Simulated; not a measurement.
# HgS (Metacinnabar): optical spectrum from first principles

Aim: the dielectric function of HgS (Metacinnabar), and the optical constants that follow from it.

Method: DFT, PBE, plane-wave PAW, default files, scalar-relativistic, independent-particle optical response without local fields.

### Step 1. The starting structure

Symmetry: F-43m, No. 216, cubic system. Conventional cell: a = 5.852 Å, b = 5.852 Å, c = 5.852 Å, α = 90.00°, β = 90.00°, γ = 90.00°. Nearest to Hg lie 4 S at 2.53 Å. Nearest to S lie 4 Hg at 2.53 Å. Farther neighbours and most contacts between anions are not listed.

Coordinates:

```cif
data_structure
_symmetry_space_group_name_H-M 'P 1'
_symmetry_Int_Tables_number 1
_cell_length_a 4.1378
_cell_length_b 4.1378
_cell_length_c 4.1378
_cell_angle_alpha 60.000
_cell_angle_beta 60.000
_cell_angle_gamma 60.000
_cell_volume 50.09
loop_
_atom_site_label
_atom_site_type_symbol
_atom_site_fract_x
_atom_site_fract_y
_atom_site_fract_z
_atom_site_occupancy
Hg1 Hg 0.00000 0.00000 0.00000 1
S2 S 0.75000 0.75000 0.75000 1
```

### Step 2. Ground state and bands

First the ground state: is it a metal or has it a gap?

This step: DFT, PBE, plane-wave PAW, default files, scalar-relativistic, ground state.

The input, input.yaml:

```yaml
crystal:
  lattice:
    - [0.0, 2.92585, 2.92585]
    - [2.92585, 0.0, 2.92585]
    - [2.92585, 2.92585, 0.0]
  atoms:
    - { symbol: Hg, position: [0.0, 0.0, 0.0] }
    - { symbol: S, position: [0.75, 0.75, 0.75] }
kpoints:
  mp_grid: { grid: [7, 7, 7] }
  band_path:
    path:
      - [[0.0, 0.0, 0.0], [0.5, 0.0, 0.5], [0.5, 0.25, 0.75], [0.375, 0.375, 0.75], [0.0, 0.0, 0.0], [0.5, 0.5, 0.5], [0.625, 0.25, 0.625], [0.5, 0.25, 0.75], [0.5, 0.5, 0.5], [0.375, 0.375, 0.75]]
      - [[0.625, 0.25, 0.625], [0.5, 0.0, 0.5]]
    npoints: 6
scf:
  occupations: { method: fermi_dirac, width: 0.05 }
  n_extra_bands: 6
hamiltonian:
  xc: pbe
  pseudopotentials: { kind: paw }
output:
  forces: true
  stress: true
  populations: true
  write_bands: true
  write_density: true
  write_potential: true
  elf: true
  volumetric_format: npy
```

Command:

```sh
> dft run input.yaml --threads 4 --pin off --max-ram 8192MiB --backend cpu --events-out ev --progress --plain --runs-dir out
```

Numbers of over 12 decimals in the logs are rounded to 6 here.

The program printed:

```text
scf.n_extra_bands = 6 over 13 filled bands (N_el = 26.0): the run solves 19 bands
Engine: dft, x86_64-unknown-linux-gnu
Pseudopotentials: kind: paw
Pseudopotential: Hg, paw, valence charge 20, recommended cutoff 420 eV (normal), Hg.paw
Pseudopotential: S, paw, valence charge 6, recommended cutoff 420 eV (normal), S.paw
Functional definition: PBE
  parameter kappa = 0.804
  parameter beta = 0.066725
  exchange = pbe_x(kappa = kappa, mu = beta*pi^2/3)
  correlation = pbe_c(beta = beta)
Crystal: 2 atoms, lattice volume = 50.094 Å³
Basis set: ecut = 420 eV, 941 PW (Γ), exchange–correlation on 60×60×60 points (8 copies of the dense FFT grid, shifted against one another)
Bands: 19, of which v1, the nominal top of the filled ones, is band 13 counted from 1 (12 counted from 0)
Symmetry: 24 space group operations
Space group: F-43m (ITA 216), of the structure as read, at distance tolerance 3.7e-5 Å
k-points: 20 of 343 (time reversal used)
Non-local potential: Hg, projectors of the file, l = 0: 3, l = 1: 2, l = 2: 2, l = 3: 1
Non-local potential: S, projectors of the file, l = 0: 2, l = 1: 2, l = 2: 2
PAW form: soft (Blöchl's): semilocal exchange-correlation on the pseudo side does not see the compensation charge
PAW one-centre angular grid: Hg, 590 points (default); XC on 64 Gauss nodes
PAW one-centre angular grid: S, 110 points (default); XC on 64 Gauss nodes
Initial density: superposition of atomic densities (neutral atoms: chi_scale 0, normalization atom), corrected by the library's trained network
Initial wavefunctions: pseudopotential atomic-orbital guess
Functional: x = pbe(κ = 0.804, μ = 0.219515), c = pbe(β = 0.066725)
SCF iter   1: F=—  HF=-14715.763110 eV  |F-HF|=—  |Δ(HF+E_count)|=         —  Δρ=9.77e-4  dr2=5.76e-4  ethr=1.77e-3  ⟨swp⟩=5.7  Hψ=1879  notcnv=0  defer=6
preconditioner: auto → none  [insulator: Δε(μ)=0.909 eV  Ē_g=13.202 eV  σ=0.050 eV  W_gap=0.71  n_scr=14 (ndim 8)  ℏωp=22.3 eV  f_vac=0.120  D(μ)=0.09/eV (n_scr^D=0)  ε∞_Penn≈3.8]
SCF iter   2: F=—  HF=-14715.763598 eV  |F-HF|=—  |Δ(HF+E_count)|=   4.88e-4  Δρ=4.95e-4  dr2=1.00e-4  ethr=2.21e-6  ⟨swp⟩=2.7  Hψ=865  notcnv=0  defer=13
SCF iter   3: F=—  HF=-14715.763610 eV  |F-HF|=—  |Δ(HF+E_count)|=   1.23e-5  Δρ=2.02e-4  dr2=1.06e-5  ethr=3.85e-7  ⟨swp⟩=2.0  Hψ=509  notcnv=0  defer=13
SCF iter   4: F=—  HF=-14715.763631 eV  |F-HF|=—  |Δ(HF+E_count)|=   2.13e-5  Δρ=5.43e-5  dr2=7.16e-7  ethr=4.07e-8  ⟨swp⟩=2.0  Hψ=521  notcnv=0  defer=13
iter 5 did not close the SCF: its close was put off for the readings that it lacked (scf_convergence_deferred on its scf_iter line)
SCF iter   5: F=-14715.763634 eV  HF=-14715.763634 eV  |F-HF|=5.81e-8  |Δ(HF+E_count)|=   2.82e-6  Δρ=7.05e-6  dr2=1.53e-8  ethr=2.75e-9  ⟨swp⟩=2.0  Hψ=533  notcnv=0  defer=13
SCF iter   6: F=-14715.763634 eV  HF=-14715.763634 eV  |F-HF|=3.13e-9  |Δ(HF+E_count)|=   6.34e-8  Δρ=2.12e-6  dr2=1.26e-9  ethr=5.89e-11  ⟨swp⟩=9.3  Hψ=2348  notcnv=0
SCF 1 converged in 6 iterations: F = -14715.763634 eV  dr2 = 1.26e-9
  greatest PAW one-centre occupation: 1.000 electrons in one spin orbital (limit 2), on the Hg atom at site 0 (counted from 0), in its partial waves of l = 0
NSCF: frozen V_eff on 62 k-points
SCF converged after 6 iterations
Free energy (F): -14715.763634 eV
Harris-Foulkes:  -14715.763634 eV  (|F-HF|=3.13e-9)
Internal energy: -14715.762864 eV  (E = F + TS)
E sigma→0 (E₀):  -14715.763249 eV
Entropy (-TS):   -0.000770 eV (-0.385 meV/atom)
Fermi energy:    8.379645 eV
--- Per-component energies (eV) ---
  E_band       = -493.063450
  E_kinetic    = 709.965100
  E_local      = -3428.517066  (includes V_loc(G=0)·N_el)
  E_nonlocal   = 101.515490
  E_hartree    = 1458.981199
  E_xc         = -317.125383
  E_vxc        = -349.229579  (∫ρ·V_xc dr)
  E_paw        = -10544.246039  (= ΣΔE_a)
  E_vpaw       = -444.759796  (= ΣTr[D̂ρ^β])
  E_aug_tail   = 0.000954  (compensation charges beyond the density's cutoff)
  E_ewald      = -2696.337119
  E_smearing   = -0.000770  (= −TS)
  E_closure    = 0.000000  (closes the sum)
  Σ components = -14715.763634   (vs F -14715.763634, Δ=0.00e0)
--- Forces (eV/Å), atoms counted from 1 ---
  atom   1  Hg    -0.00000000     0.00000000     0.00000000
  atom   2  S      0.00000000    -0.00000000    -0.00000000
  max |Σ_I F_I| component: 2.73e-16 eV/Å
--- Stress (GPa, compression-positive) ---
        4.264330      -0.000000      -0.000000
       -0.000000       4.264330       0.000000
       -0.000000       0.000000       4.264330
  P = ⅓ Tr σ = 4.2643 GPa (42.643 kbar)
--- Band table (eV; the first three rows and the last of 20) ---
  k-point 0: bands = [... 9 lower, 2.1458, 7.8899, 8.3340, 8.3340, 8.3340, 14.3339, 14.3339, 14.3339, ... 2 higher]
  k-point 1: bands = [... 9 lower, 2.1430, 6.6434, 8.1396, 8.1396, 9.2467, 13.8904, 14.5937, 14.5937, ... 2 higher]
  k-point 2: bands = [... 9 lower, 2.1605, 4.9610, 7.7246, 7.7246, 9.8326, 14.0856, 14.9874, 14.9874, ... 2 higher]
  k-point 19: bands = [... 9 lower, 2.7970, 3.2626, 5.4620, 6.2700, 11.9826, 13.4998, 15.2581, 16.5762, ... 2 higher]
--- Löwdin populations: 2 sites ---
  site symbol       q [e]
     0     Hg     18.8711
     1      S      6.9049
  spilling = 0.008613 (of n_electrons = 26.000000)
```

Run time: 0.92 s. Hardware: 4 threads of Intel Xeon Platinum 8488C (Sapphire Rapids), shared host; peak memory 0.39 GiB.

Reading the cycles: dr2 is the Hartree energy of the density residual (eV), the measure of convergence; HF is the Harris–Foulkes estimate of the energy, which meets the free energy F at convergence.

Read-outs, printed or worked out from the files:

* free energy: -14715.7636 eV
* Fermi energy: 8.380 eV
* electrons: 26
* symmetry operations: 24
* pressure: 4.264 GPa
* volume: 50.09 Å³
* gap on the path: 0 eV

There are states at the Fermi level within the smearing, so the occupations stay smeared and the carriers get a Drude term. The cell is left with a pressure of 4.3 GPa, as it stands unrelaxed at this level.

Electronic bands along the path, in eV, zero at the Fermi level; # counts the bands kept:

| point | #5 | #6 | #7 | #8 | #9 | #10 | #11 | #12 |
| --- | --- | --- | --- | --- | --- | --- | --- | --- |
| Γ | -6.23 | -0.49 | -0.05 | -0.05 | -0.05 | 5.95 | 5.95 | 5.95 |
| halfway | -6.16 | -2.85 | -1.28 | -1.28 | 2.40 | 4.04 | 7.55 | 7.55 |
| X | -5.80 | -4.91 | -2.38 | -2.38 | 3.19 | 3.38 | 8.46 | 10.20 |
| halfway | -5.62 | -5.05 | -2.63 | -2.38 | 3.47 | 4.07 | 8.15 | 8.41 |
| W | -5.46 | -5.20 | -2.87 | -2.37 | 3.78 | 5.25 | 6.71 | 7.83 |
| halfway | -5.54 | -5.15 | -2.89 | -2.16 | 3.57 | 4.86 | 7.29 | 8.14 |
| K | -5.59 | -5.15 | -2.92 | -1.94 | 3.29 | 4.67 | 8.08 | 8.45 |
| halfway | -6.16 | -3.31 | -1.67 | -0.59 | 2.17 | 5.48 | 6.29 | 6.73 |
| Γ | -6.23 | -0.49 | -0.05 | -0.05 | -0.05 | 5.95 | 5.95 | 5.95 |
| halfway | -6.23 | -2.99 | -0.55 | -0.55 | 1.36 | 5.54 | 6.53 | 6.53 |
| L | -5.83 | -5.56 | -1.02 | -1.02 | 1.56 | 6.70 | 6.70 | 6.88 |
| halfway | -5.80 | -5.26 | -2.15 | -1.37 | 2.67 | 5.58 | 7.14 | 7.32 |
| U | -5.59 | -5.15 | -2.92 | -1.94 | 3.29 | 4.67 | 8.08 | 8.45 |
| halfway | -5.54 | -5.15 | -2.89 | -2.16 | 3.57 | 4.86 | 7.29 | 8.14 |
| W | -5.46 | -5.20 | -2.87 | -2.37 | 3.78 | 5.25 | 6.71 | 7.83 |
| halfway | -5.78 | -5.19 | -2.34 | -1.53 | 2.93 | 5.57 | 6.57 | 7.97 |
| L | -5.83 | -5.56 | -1.02 | -1.02 | 1.56 | 6.70 | 6.70 | 6.88 |
| halfway | -5.80 | -5.26 | -2.15 | -1.37 | 2.67 | 5.58 | 7.14 | 7.32 |
| K | -5.59 | -5.15 | -2.92 | -1.94 | 3.29 | 4.67 | 8.08 | 8.45 |
| jump to U | -5.59 | -5.15 | -2.92 | -1.94 | 3.29 | 4.67 | 8.08 | 8.45 |
| halfway | -5.70 | -5.00 | -2.61 | -2.26 | 3.26 | 3.80 | 8.31 | 9.41 |
| X | -5.80 | -4.91 | -2.38 | -2.38 | 3.19 | 3.38 | 8.46 | 10.20 |

ELF in the ac plane of a cell with a along [110], b along [-110] and c along [001] of the cube at fractional y = 0.000, with atoms of Hg and S within 0.2 Å of it. It is the smooth field of the valence electrons, not physical close to the nuclei.

Values, 9 rows by 16 columns, each cell a mean:
```
0.55 0.44 0.27 0.13 0.11 0.21 0.39 0.52 0.55 0.44 0.27 0.13 0.11 0.21 0.39 0.52
0.31 0.27 0.17 0.04 0.02 0.12 0.25 0.30 0.31 0.27 0.17 0.04 0.02 0.12 0.25 0.30
0.10 0.07 0.03 0.01 0.01 0.02 0.06 0.10 0.10 0.07 0.03 0.01 0.01 0.02 0.06 0.10
0.02 0.01 0.02 0.05 0.05 0.03 0.01 0.01 0.02 0.01 0.02 0.05 0.05 0.03 0.01 0.01
0.01 0.05 0.22 0.40 0.43 0.29 0.09 0.01 0.01 0.05 0.22 0.40 0.43 0.29 0.09 0.01
0.04 0.28 0.66 0.77 0.77 0.73 0.42 0.07 0.04 0.28 0.66 0.77 0.77 0.73 0.42 0.07
0.15 0.39 0.79 0.44 0.26 0.78 0.56 0.18 0.15 0.39 0.79 0.44 0.26 0.78 0.56 0.18
0.37 0.29 0.64 0.76 0.70 0.76 0.34 0.34 0.37 0.29 0.64 0.76 0.70 0.76 0.34 0.34
0.61 0.43 0.29 0.52 0.57 0.34 0.35 0.56 0.61 0.43 0.29 0.52 0.57 0.34 0.35 0.56
```

Electrostatic potential energy in the ac plane of a cell with a along [110], b along [-110] and c along [001] of the cube at fractional y = 0.000, with atoms of Hg and S within 0.2 Å of it. With pseudopotentials it is smooth inside the atoms' cores, unlike the true potential.

Ten even steps from '_' (-37 eV) to '@' (13 eV), each cell a mean:
```
____==%%@@@@@@@@%%--______..**@@@@@@@@@@**..__
__::**@@@@@@@@@@%%**::__..==%%@@@@@@@@@@%%==..
**##%%@@@@@@@@@@@@%%##****%%@@@@@@@@@@@@@@%%**
@@@@@@@@@@@@@@@@@@@@@@@@@@@@@@@@@@@@@@@@@@@@@@
@@@@@@@@@@@@@@@@@@@@@@@@@@@@@@@@@@@@@@@@@@@@@@
@@@@@@@@@@@@@@@@@@@@@@@@@@@@@@@@@@@@@@@@@@@@@@
@@@@@@@@@@@@@@@@@@@@@@@@@@@@@@@@@@@@@@@@@@@@@@
@@@@@@@@@@@@@@@@@@@@@@@@@@@@@@@@@@@@@@@@@@@@@@
@@@@@@@@@@@@@@@@@@@@@@@@@@@@@@@@@@@@@@@@@@@@@@
@@@@@@@@##****##@@@@@@@@@@@@@@%%**++**%%@@@@@@
@@@@@@%%--....==%%@@@@@@@@@@@@**::..::**@@@@@@
@@@@@@**..--::::**@@@@@@@@@@%%==..--..==%%@@@@
%%%%%%##::::::::##%%%%%%%%%%%%==..::..==%%%%%%
--++##%%++----++%%##++--==**%%##==::==##%%**==
__..++%%%%%%%%%%%%++..____::##%%%%##%%%%##::__
____--%%@@@@@@@@%%--______..**@@@@@@@@%%**____
```

### Step 3. Spectrum

The spectrum is a sum over vertical transitions between filled and empty bands at the fixed density, so many empty bands are needed.

This step: DFT, PBE, plane-wave PAW, default files, scalar-relativistic, independent-particle optical response without local fields.

input.yaml, the sections that differ from step 2:

```yaml
kpoints:
  mp_grid: { grid: [9, 9, 9] }
scf:
  occupations: { method: fermi_dirac, width: 0.05 }
output:
  optics:
    e_range: [0, 22]
    de: 0.05
    sigma: 0.15
    drude_damping: 0.1
    nscf_kmesh: { grid: [14, 14, 14] }
    bands: { spectra_wanted_up_to: 22 }
# crystal, hamiltonian: as in step 2
```

The program printed:

```text
[...]
Crystal: 2 atoms, lattice volume = 50.094 Å³
Basis set: ecut = 420 eV, 941 PW (Γ)
Bands: 17, of which v1, the nominal top of the filled ones, is band 13 counted from 1 (12 counted from 0)
Symmetry: 24 space group operations
[...]
k-points: 35 of 729 (time reversal used)
[...]
SCF iter   1: F=—  HF=-14715.764890 eV  |F-HF|=—  |Δ(HF+E_count)|=         —  Δρ=9.71e-4  dr2=5.69e-4  ethr=1.77e-3  ⟨swp⟩=5.8  Hψ=2986  notcnv=0
[...]
SCF iter   8: F=-14715.765348 eV  HF=-14715.765348 eV  |F-HF|=3.64e-12  |Δ(HF+E_count)|=  1.13e-10  Δρ=7.63e-8  dr2=2.17e-12  ethr=1.00e-12  ⟨swp⟩=3.0  Hψ=1508  notcnv=0
SCF 1 converged in 8 iterations: F = -14715.765348 eV  dr2 = 2.17e-12
[...]
NSCF: frozen V_eff on 104 k-points
output.optics: what the bands over the 44 summed would add to eps1, eps2 and the energy-loss function is held between a lower and an upper bound (6 Lanczos steps). eps1, eps2 and their loss function (loss_summed_bands) are given on every row as the summed bands alone make them. Along an axis, on a row where the two bounds hold the loss function to about 1 % of the greater of itself and 0.5 % of |1/eps|, its cell (loss_completed) is given, with the completed eps1 and eps2 that it is formed of (a cell that is left empty reads nan in the table and null in the record). The two bounds hold it so along every axis on all 440 rows up to 22.000 eV. [rest of the remark cut]
SCF converged after 8 iterations
Free energy (F): -14715.765348 eV
[...]
Internal energy: -14715.764851 eV  (E = F + TS)
E sigma→0 (E₀):  -14715.765100 eV
Entropy (-TS):   -0.000497 eV (-0.248 meV/atom)
Fermi energy:    8.404361 eV
[...]
--- Band table (eV; the first three rows and the last of 35) ---
  k-point 0: bands = [... 9 lower, 2.1461, 7.8897, 8.3334, 8.3334, 8.3334, 14.3337, 14.3337, 14.3337]
  k-point 1: bands = [... 9 lower, 2.1437, 6.9874, 8.2117, 8.2117, 9.0379, 13.9991, 14.5001, 14.5001]
  k-point 2: bands = [... 9 lower, 2.1478, 5.7233, 7.9156, 7.9156, 9.6501, 13.8429, 14.8406, 14.8406]
  k-point 34: bands = [... 9 lower, 2.7731, 3.3226, 5.5235, 6.1538, 12.0704, 13.5549, 14.9839, 16.5761]
```

Elapsed: 29 s, on 4 threads; peak memory 1.3 GiB; 1.8 min of CPU time.

This step gave:

```
main peak of the optical conductivity above 1 eV, first axis : 6.988 eV
Drude plasma energy, first axis                              : 0.3360 eV
bands summed                                                 : 44
spectra valid up to                                          : 35.47 eV
program's estimate of the k-sum error in Im epsilon          : 0.02 %
electrons in the f-sum                                       : 18.19
```

(Part 1 of 2 ends here.)

[Logs are printed without paths, hosts, clocks, repeated set-up lines and the standing remarks that a program may print on its own settings, such as how far it seeks lower states.]

[Hosts, paths, dates, database ids (printed as entryN), source tags and the programs' standing remarks are cut or masked in the printed files.]
